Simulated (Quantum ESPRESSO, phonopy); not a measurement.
## BAs: highest at Gamma without the LO-TO term against volume, fitted and tested on a withheld row

System: BAs, 1 B and 1 As in the cell, space group F-43m. From the study “Grüneisen parameters and expansion of BAs (F-43m)”.

Method: DFT PBE+D3(BJ), scalar-relativistic, plane waves, GBRV ultrasoft pseudopotentials (Quantum ESPRESSO 7.5). Settings shared by all rows: cutoff 40 Ry. The supercell is 8.4 Å across at its narrowest and was not tested against a larger one: only its own wavevectors are exact, and acoustic branches between them, with the entropy at low temperature, can be off.

The table, with one value held back:

| volume (Å³/atom) | highest at Gamma without the LO-TO term (cm⁻¹) |
| --- | --- |
| 13.202 | 720.74 |
| 13.406 | ? |
| 13.61 | 698.89 |
| 13.814 | 688.37 |
| 14.018 | 678.10 |
| 14.29 | 664.74 |

**Question.** Choose a law, fit it, and give the withheld highest at Gamma without the LO-TO term (volume = 13.406 Å³/atom).

**Law.** A mode with a constant Grüneisen parameter γ obeys ln ω = const − γ ln V, a straight line in u = ln(V/13.814). In symbols, ln ω = c0 + c1 u, with highest at Gamma without the LO-TO term in cm⁻¹.

**Fit.** Least squares on 5 rows: the means are -0.002331 for u and 6.53656 for ln ω; the sums about the means are Sxx = 0.00361011 and Sxy = -0.00368646. So c1 = Sxy/Sxx = -1.0211 and c0 = 6.53656 − c1 × (-0.002331) = 6.53418.

| volume (Å³/atom) | u | ln ω | computed | fit | computed − fit |
| --- | --- | --- | --- | --- | --- |
| 13.202 | -0.045314 | 6.5803 | 720.74 | 720.864 | -0.124 |
| 13.61 | -0.014878 | 6.5495 | 698.89 | 698.805 | 0.085 |
| 13.814 | 0 | 6.5343 | 688.37 | 688.269 | 0.101 |
| 14.018 | 0.01466 | 6.5193 | 678.10 | 678.043 | 0.057 |
| 14.29 | 0.033877 | 6.4994 | 664.74 | 664.868 | -0.128 |

The slope gives γ = −c1 = 1.02: the frequency falls as the cell expands.

**Prediction.** At volume = 13.406 Å³/atom, u = -0.02998, the fit gives ln ω = 6.5648, so the law predicts 709.665 cm⁻¹. The computed value is 709.67 cm⁻¹, within one unit of its last digit of the prediction. The row lies between fitted rows, so this is an interpolation.

Measured cost of this study's runs, whether or not they are used above (PBE+D3(BJ), BAs, cutoff 40 Ry), on shared hosts:

| program | run | atoms | k-mesh | supercell | hardware | runs | wall time |
| --- | --- | --- | --- | --- | --- | --- | --- |
| Quantum ESPRESSO's pw.x | SCF | 2 | 6×6×6 | – | 8 MPI ranks of Arm Neoverse V2 | 1 | 1.2 s |
| Quantum ESPRESSO's pw.x | cell relaxation | 2 | 10×10×10 | – | 8 MPI ranks of Arm Neoverse V2 | 1 | 3.8 s |
| Quantum ESPRESSO's pw.x | SCF | 2 | 12×12×12 | – | 8 MPI ranks of Arm Neoverse V2 | 6 | 1.9 to 2.6 s each |
| Quantum ESPRESSO's d3hess.x | Hessian of the dispersion term | 2 | 12×12×12 | – | 1 thread of Arm Neoverse V2 | 6 | 1.9 to 2.1 s each |
| Quantum ESPRESSO's ph.x | phonons by linear response | 2 | 12×12×12 | – | 8 MPI ranks of Arm Neoverse V2 | 6 | 16 to 24 s each |
| Quantum ESPRESSO's pw.x | SCF | 54 in the unit cell | 3×3×3 | 3×3×3 | 4 MPI ranks of Arm Neoverse V2 | 7 | 11 to 13 min each |

Each time is that of one step. Some steps read the files of earlier runs, which need not all be listed here.

[Hosts, paths, dates, database ids (printed as entryN), source tags and the programs' standing remarks are cut or masked in the printed files.]

[A step with changed settings may run another functional than the one named; its input shows which.]
